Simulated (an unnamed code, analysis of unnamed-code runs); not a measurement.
# Charge state +1 of V_O (F centre) in CaO (Fm-3m), part 2 of 2

Wanted: the geometry of V_O (F centre) at charge +1 in CaO (Fm-3m), and the states that it brings. We take a cell of 64 host atoms with 1 O taken out.

unnamed code; plane-wave PAW DFT, PBE; relaxation and single points of a defect supercell at fixed charge in a uniform background.

So far: The starting structure; Geometry, PBE.

### 3. Single point

Level of this step: plane-wave PAW DFT, PBE; single point of a charged defect supercell on the structure relaxed with PBE (unnamed code).

The relaxed structure is kept and the sampling changed to a 2×2×2 shifted mesh. This run also reports how far each state near the gap is spread, and the spin density at the nuclei.

The sampling is now a 2×2×2 shifted mesh.

Input file qp1_M1.point/input.yaml:

```yaml
crystal:
  checkpoint: "../qp1_M1.relax_smeared.run"
  host: checkpoint
total_charge: 1
basis:
  ecutwfc: 420
  xc_grid: 2
hamiltonian:
  xc: pbe
kpoints:
  mp_grid: { grid: [2, 2, 2], shift: [0.5, 0.5, 0.5] }
magnetization:
  spin_polarized: true
  initial_magnetization: 1
  spin_locking: { lock_magnetization: hard }
scf:
  occupations: { method: fermi_dirac, width: 0.01 }
  max_iter: 60
output:
  forces: true
  eigenvalues: true
  charged_corrections:
    epsilon: 3.79
    static_epsilon: 16.73
    defect_position: [0.25, 0.5, 0.5]
  eigenstates: { localisation: true }
  populations: true
  efg: {}
  band_densities: [{ bands: [v1, v1] }, { bands: [c1, c1] }]
  write_density: true
  write_potential: true
  volumetric_format: npy
checkpoint:
  read: "../qp1_M1.relax_smeared.run"
  write: "../qp1_M1.point.run"
  compress: false
  write_wavefunctions: false
  write_every: 100000
```

Command:

```
$ dft run input.yaml --threads 8 --pin off --max-ram 14131MiB --backend cpu --events-out ev --progress --plain --runs-dir out
```

Numbers of over 12 decimals in the logs are rounded to 6 here.

Output:

```text
[...]
Warning: at least one further symmetry operation maps every atom of the structure, as the run holds it, onto an atom to within 2.29e-5 (fractional), and is not used: no operation is sought that the atoms, as the run holds them, miss by more than 2.00e-5, [...]
crystal.checkpoint: the structure is that of <dir>, a `relax` run, at its step 5: its result, under pbe at a charge of 1 e; 63 atoms read, 0 with a starting moment; crystal.structure_sha256 for this input is
[...]
Crystal: 63 atoms, lattice volume = 901.814 Å³
Basis set: ecut = 420 eV, 17557 PW (Γ), exchange–correlation on 144×144×144 points (8 copies of the dense FFT grid, shifted against one another)
Bands: 316, of which v1, the nominal top of the filled ones, is band 253 counted from 1 (252 counted from 0)
Symmetry: 1 space group operations
[...]
k-points: 4 of 8 (time reversal used)
[...]
Starting moments: Σ|m| = 1 μB on 63 of 63 sites; this step starts from the density that it was given
[...]
SCF iter   8: F=-75845.871727 eV  HF=-75845.871727 eV  |F-HF|=2.30e-9  |Δ(HF+E_count)|=   2.53e-8  Δρ=4.24e-7 (↑4.07e-7 ↓4.24e-7)  dr2=5.06e-9  dr2_m=5.85e-11  M=1.000 μB ∫|m|=1.016 μB  ethr=7.39e-12  ⟨swp⟩=6.6  Hψ=12167  notcnv=0
SCF 1 converged in 8 iterations: F = -75845.871727 eV  dr2 = 5.06e-9
[...]
SCF converged after 8 iterations
Stability checked in part: among states of this total moment the steps that led to this state did not find it unstable. No probe was made; neither looks for a lower state of another moment (fixed_total_moment; see scf.lower_state_search)
Magnetization: 1.0000 μB (253.0000 up, 252.0000 down)
Absolute magnetization: 1.0166 μB (∫|ρ↑−ρ↓|, with the PAW one-centre terms)
[...]
Per-site moments (μB) at R_I (Å): [(-2.12254679805214e-6, 0.991356), (-9.138916886062275e-5, 0.995151), (0.00039316, 0.984774), [... 60 left out ...]
Free energy (F): -75845.871727 eV
[...]
Internal energy: -75845.871727 eV  (E = F + TS)
E sigma→0 (E₀):  -75845.871727 eV
Fermi energy:    9.945052 (↑ 10.389459, ↓ 8.951127) eV
[...]
--- Forces (eV/Å), atoms counted from 1 ---
  atom   1  Ca     0.01857650     0.00096662     0.00014156
  atom   2  Ca    -0.00233462    -0.00110604    -0.00151469
  [... 9 atoms left out ...]
  atom  12  Ca    -0.00043777     0.09835935     0.00013880
  [... 6 atoms left out ...]
  atom  19  Ca    -0.00059857     0.00041221     0.09839452
  [... 4 atoms left out ...]
  atom  24  O      0.00044357     0.03743117    -0.03797909
  atom  25  Ca     0.09809972     0.00019334    -0.00006002
  [... 1 atom left out ...]
  atom  27  Ca     0.00052534     0.00069908    -0.09810242
  atom  28  Ca    -0.00045745    -0.09791873    -0.00008083
  atom  29  O     -0.03744809    -0.00069094     0.03769410
  atom  30  O     -0.03723650     0.03769146    -0.00042348
  atom  31  O      0.00056357     0.03734072     0.03780015
  [... 24 atoms left out ...]
  atom  56  Ca    -0.09814371     0.00024029     0.00067045
  [... 7 atoms left out ...]
  max |Σ_I F_I| component: 1.43e-4 eV/Å
--- PAW observables at the nuclei: V_zz in 10²¹ V/m², potentials from the cell's mean, atoms counted from 1 ---
  [... 22 lines on atoms farther from the defect left out ...]
  atom  12  Ca V_zz =    +2.639639   η = 0.0010   by run symmetry: allowed
            electrostatic potential = -2216.679285 V   contact ρ = 41254.345542 e/Å³   contact ρ_s (e/Å³): all electrons +0.549663, valence +0.575532
  [... 12 lines on atoms farther from the defect left out ...]
  atom  19  Ca V_zz =    +2.639862   η = 0.0001   by run symmetry: allowed
[...]
atom  24  O  V_zz =    +0.501116   η = 0.7988   by run symmetry: allowed
[...]
atom  25  Ca V_zz =    +2.640093   η = 0.0005   by run symmetry: allowed
[...]
atom  27  Ca V_zz =    +2.640745   η = 0.0002   by run symmetry: allowed
[...]
atom  28  Ca V_zz =    +2.641422   η = 0.0008   by run symmetry: allowed
[...]
atom  29  O  V_zz =    +0.501045   η = 0.7988   by run symmetry: allowed
[...]
atom  30  O  V_zz =    +0.501078   η = 0.7987   by run symmetry: allowed
[...]
atom  31  O  V_zz =    +0.500737   η = 0.7981   by run symmetry: allowed
[...]
atom  56  Ca V_zz =    +2.640492   η = 0.0006   by run symmetry: allowed
[...]
--- Charged-cell corrections in eV (Makov–Payne, q = +1.000 e, ε = 3.790 of the electrons, 16.730 with the ions) ---
[...]
E_corr1          = +0.557890  (monopole, q²α_M/2εL)
  F Makov-Payne    = n/a  (the rows are of the electrons' constant alone; dft place-levels tells what screens the charge)
[...]
--- Band table (eV; the first three rows and the last of 8) ---
[...]
[... further k-points left out ...]
--- Löwdin populations: 63 sites ---
  site symbol       q [e]    m [muB]
     0     Ca      8.3560     0.0008
     1     Ca      8.3566     0.0011
  [... 9 atoms left out ...]
    11     Ca      8.4144     0.0824
  [... 6 atoms left out ...]
    18     Ca      8.4144     0.0824
  [... 4 atoms left out ...]
    23      O      7.3277     0.0076
    24     Ca      8.4144     0.0824
  [... 1 atom left out ...]
    26     Ca      8.4144     0.0824
    27     Ca      8.4145     0.0824
    28      O      7.3278     0.0076
    29      O      7.3278     0.0076
    30      O      7.3278     0.0076
  [... 24 atoms left out ...]
    55     Ca      8.4144     0.0824
  [... 7 atoms left out ...]
  spilling = 0.020045 (of n_electrons = 505.000000)
--- Band densities, each state counted as filled ---
  window                                       electrons  max residual (eV)  cut levels
  bands: [v1, v1]                    1.000000 + 1.000000             1.0e-4           0
  bands: [c1, c1]                    1.000000 + 1.000000             2.9e-4           0
```

Run time: 2.7 min. Hardware: 8 threads of Arm Neoverse V1, shared host; peak memory 9 GiB.

Under PBE at a 2×2×2 shifted mesh the largest force component on this structure is 0.10 eV/Å.

From eigenstates.tsv, first k-point; energies on the run's zero. The participation number counts the atoms that a state is spread over, of 63; bands count from 0.

```csv
spin,band,energy (eV),occupation,participation,largest share on,share
down,246,7.031,1.00,22.6,O13,0.06
down,247,7.105,1.00,24.8,O39,0.08
down,248,7.105,1.00,24.8,O6,0.08
down,249,7.118,1.00,26.7,O36,0.06
down,250,7.258,1.00,30.2,O36,0.04
down,251,7.258,1.00,30.2,O6,0.05
down,252,10.637,0.00,9.6,Ca12,0.13
down,253,11.573,0.00,52.9,Ca12,0.03
down,254,11.616,0.00,54.6,Ca40,0.02
down,255,11.616,0.00,54.6,Ca4,0.02
down,256,12.083,0.00,52.0,Ca20,0.03
up,247,7.102,1.00,24.7,O39,0.08
up,248,7.102,1.00,24.7,O6,0.08
up,249,7.116,1.00,26.6,O36,0.06
up,250,7.256,1.00,30.0,O36,0.05
up,251,7.256,1.00,30.0,O6,0.05
up,252,9.253,1.00,9.3,Ca12,0.13
up,253,11.526,0.00,48.7,Ca12,0.04
up,254,11.595,0.00,53.7,Ca12,0.03
up,255,11.595,0.00,53.7,Ca19,0.03
up,256,12.033,0.00,49.6,Ca25,0.03
up,257,12.043,0.00,48.6,Ca12,0.04
```

Under PBE at the first k-point of a 2×2×2 shifted mesh, the highest filled state is spin up, spread over 9 of 63 atoms, and the lowest empty one, 1.38 eV above it, is spin down, spread over 10 of 63 atoms.

Valence electrons by atom (Löwdin), nearest atoms first, with the excess over far atoms of the same element, which can also hold differences between inequivalent host sites (the log counts sites from 0):

```csv
atom,distance from the centre (Å),electrons,excess
Ca28,2.53,8.414,0.059
Ca25,2.54,8.414,0.059
Ca27,2.54,8.414,0.059
Ca19,2.54,8.414,0.059
Ca56,2.54,8.414,0.059
Ca12,2.55,8.414,0.059
O30,3.38,7.328,0.001
O31,3.38,7.328,0.001
```

The atoms' spheres hold 0.19 of the 1 μB, none over 0.02 μB.

Isotropic hyperfine couplings from the contact spin densities (Fermi contact term with core polarisation, no dipolar part), the largest:

```csv
atom,isotope,distance from the centre (Å),contact spin density (e/Å³),A (MHz)
Ca28,43Ca,2.53,0.550,-24.5
Ca25,43Ca,2.54,0.550,-24.5
Ca27,43Ca,2.54,0.550,-24.5
Ca12,43Ca,2.55,0.550,-24.5
Ca56,43Ca,2.54,0.550,-24.5
Ca19,43Ca,2.54,0.550,-24.5
O15,17O,4.82,0.0521,-4.7
O23,17O,4.83,0.0521,-4.7
O62,17O,4.83,0.0521,-4.7
O8,17O,3.39,0.0387,-3.5
```

Spin density in the ac plane at fractional y = 0.500, through the centre, with atoms of Ca and O within 0.45 Å of it.

Ten even steps from '0' (0.000 e/Å³) to '9' (0.072 e/Å³), each cell a mean:
```
000000110000000000000000000
000000000000000000000000000
000000000000000000000000000
000000110000000000000000000
000000220000000000000000000
000000110000000000000000000
110000000000010000000000000
000001111000000000000000000
000123443210000000000000000
001246776421000000000000000
101368998641000000000000000
102478999742011210011100121
101468998742011110000000110
001357887531000000000000000
000134554320000000000000000
000012222100000000000000000
000000000000000000000000000
110000110000110000000000000
000000110000000000000000000
000000220000000000000000000
000000000000000000000000000
000000000000000000000000000
000000000000000000000000000
000000010000000000000000000
```
Columns run along a (9.7 Å), rows up along c (9.7 Å). Atoms in or near the plane, at fractional coordinates: Ca at (0.00, 0.00), Ca at (0.25, 0.24), O at (0.00, 0.25), O at (0.25, 0.00), Ca at (0.99, 0.50), Ca at (0.25, 0.76), O at (0.00, 0.75), Ca at (0.50, 0.00), Ca at (0.75, 0.25), O at (0.50, 0.25), O at (0.75, 0.00), Ca at (0.51, 0.50), Ca at (0.75, 0.75), O at (0.50, 0.75) and more.

Valence density in the ac plane at fractional y = 0.500, through the centre, with atoms of Ca and O within 0.45 Å of it. It is the smooth field of the valence electrons, not physical close to the nuclei.

Ten even steps from '_' (0.0 e/Å³) to '@' (6.7 e/Å³), each cell a mean:
```
##==..____::****::____..==####--____..==##++..____::**
::..________....________..::::________......________::
______________________________________________________
____________....________________________..____________
--::______--****--______::----..____..--++==..______::
@@++..____==@@@@++..__..++@@##::____::**@@##::____::##
##==..____::++++--______==##**..____..++##++..____..++
::..________....________..::..________..::..________..
______________________________________________________
____________________________..________________________
==::____________________..==++::______::==::______::==
%%==____________________==%%@@++..__..**@@**..__..==%%
##--____________________--**##==____..==##++..____--##
::..______________________::::..______......______..::
______________________________________________________
______________________________________________________
==::______..----..______::==--..____..--==--..____..--
@@++..____--%%%%==____..++@@##::____::**@@##::____::##
##--..____==%%%%==..____--##++..____..++%%**::____..++
....______..----..______......________..--::________..
______________________________________________________
______________________________________________________
++::______..----..______::====..______::==::______..==
@@++..____--%%@@--____..++@@%%==____..**@@**..____--%%
```
Columns run along a (9.7 Å), rows up along c (9.7 Å). Atoms in or near the plane, at fractional coordinates: Ca at (0.00, 0.00), Ca at (0.25, 0.24), O at (0.00, 0.25), O at (0.25, 0.00), Ca at (0.99, 0.50), Ca at (0.25, 0.76), O at (0.00, 0.75), Ca at (0.50, 0.00), Ca at (0.75, 0.25), O at (0.50, 0.25), O at (0.75, 0.00), Ca at (0.51, 0.50), Ca at (0.75, 0.75), O at (0.50, 0.75) and more.

Electrostatic potential energy in the ac plane at fractional y = 0.500, through the centre, with atoms of Ca and O within 0.45 Å of it. With pseudopotentials it is smooth inside the atoms' cores, unlike the true potential.

Ten even steps from '_' (-55 eV) to '@' (12 eV), each cell a mean:
```
__--##@@@@##----**@@@@##--__..==%%@@%%++--==%%@@%%==..
++**%%@@@@@@%%%%@@@@@@%%**++++##@@@@@@@@%%@@@@@@@@##++
%%@@@@@@@@@@@@@@@@@@@@@@@@%%@@@@@@@@@@@@@@@@@@@@@@@@@@
@@@@@@@@@@##****##@@@@@@@@@@@@@@@@@@%%######%%@@@@@@@@
++##@@@@%%==....==##@@@@##++**@@@@@@##--::--##@@@@@@**
..==%%@@##--____::##@@@@==::--##@@%%++..____++%%@@##--
--++@@@@%%++::::==%%@@@@++--==%%@@%%**::__::**%%@@%%==
##@@@@@@@@%%****##@@@@@@@@##%%@@@@@@%%**++**%%@@@@@@%%
@@@@@@@@@@@@@@@@@@@@@@@@@@@@@@@@@@@@@@@@%%@@@@@@@@@@@@
##%%@@@@@@@@@@@@@@@@@@@@%%####%%@@@@@@@@@@@@@@@@@@%%##
--++%%@@@@@@@@@@@@@@@@%%**--::++%%@@@@##++**@@@@%%++::
__--##@@@@@@@@@@@@@@@@##--____::##@@%%==..--%%@@##::__
..==##@@@@@@@@@@@@@@@@%%==..__--##@@%%++--==%%@@##--__
++##%%@@@@@@@@@@@@@@@@%%##++++**%%@@@@@@%%%%@@@@%%##++
%%@@@@@@@@@@@@@@@@@@@@@@@@%%%%@@@@@@@@@@@@@@@@@@@@@@%%
@@@@@@@@@@%%%%%%%%@@@@@@@@@@@@@@@@@@@@%%##%%@@@@@@@@@@
++##@@@@%%**====**%%@@@@##++**@@@@@@##==::==##@@@@@@**
..==%%@@##--____--##@@@@==::--##@@%%++..__..++%%@@##--
--++@@@@##--____--##@@@@++--==%%@@%%**::__..++%%@@%%==
%%@@@@@@%%**----**%%@@@@@@%%%%@@@@@@%%**==++%%@@@@@@@@
@@@@@@@@@@%%%%%%%%@@@@@@@@@@@@@@@@@@@@@@%%%%@@@@@@@@@@
##%%@@@@@@@@@@@@@@@@@@@@%%####%%@@@@@@@@@@@@@@@@@@%%##
::++##@@@@%%++++%%@@@@%%++::--**%%@@@@##++**@@@@%%**--
__::**@@@@**::::++@@@@**::____--%%@@%%==..--%%@@%%==__
```
Columns run along a (9.7 Å; values clipped at the 3rd and 97th percentile), rows up along c (9.7 Å). Atoms in or near the plane, at fractional coordinates: Ca at (0.00, 0.00), Ca at (0.25, 0.24), O at (0.00, 0.25), O at (0.25, 0.00), Ca at (0.99, 0.50), Ca at (0.25, 0.76), O at (0.00, 0.75), Ca at (0.50, 0.00), Ca at (0.75, 0.25), O at (0.50, 0.25), O at (0.75, 0.00), Ca at (0.51, 0.50), Ca at (0.75, 0.75), O at (0.50, 0.75) and more.

### 4. Outcome

| Property | Result |
| --- | --- |
| charge | +1 |
| total moment | 1.00 μB, locked in the input |
| energy gained in the first finished relaxation of this state as set up | 1.20 eV, from the randomly displaced start |
| largest displacement from the ideal sites | 0.13 Å |
| atoms nearest to the centre | Ca 2.53, Ca 2.54, Ca 2.54, Ca 2.54, Ca 2.54, Ca 2.55 Å |
| highest filled state at the first k-point | spin up, spread over 9 of 63 atoms |
| lowest empty state at the first k-point | 1.38 eV above it, spin down, spread over 10 of 63 atoms |
| largest contact hyperfine coupling | -25 MHz (43Ca, Ca28) |

What this shows: At charge +1 the cell relaxes by 1.20 eV from its start (a figure that depends in part on that start) in its first finished relaxation; after the last one (PBE) atoms stand up to 0.13 Å from the ideal sites; at the first k-point the highest filled state is spread over 9 of 63 atoms and the lowest empty one lies 1.38 eV above it. place-levels (PBE) holds charge +1 at 1 μB. The energy fell by 1.205 eV from the randomly displaced start; against the sites as typed, Ca56 ends farthest off, by 0.13 Å, once the mean shift is taken out. Against a neutral run at the same places, place-levels reads the difference in charge as narrow (0.65 Å where it is widest against the cell, wide from 1.67 Å); the carrier so read can be that of either run. Keep in mind: PBE makes the gap too small and tends to spread out bound carriers.

[Logs are printed without paths, hosts, clocks, repeated set-up lines and the standing remarks that a program may print on its own settings, such as how far it seeks lower states.]

[Hosts, paths, dates, database ids (printed as entryN), source tags and the programs' standing remarks are cut or masked in the printed files.]

[A defect's name tells the site on which it was built; relaxed atoms can leave that site.]

[For some hosts the program warned that the k-mesh of the response run may be too coarse for force constants and the static dielectric constant; such warnings are not shown here.]
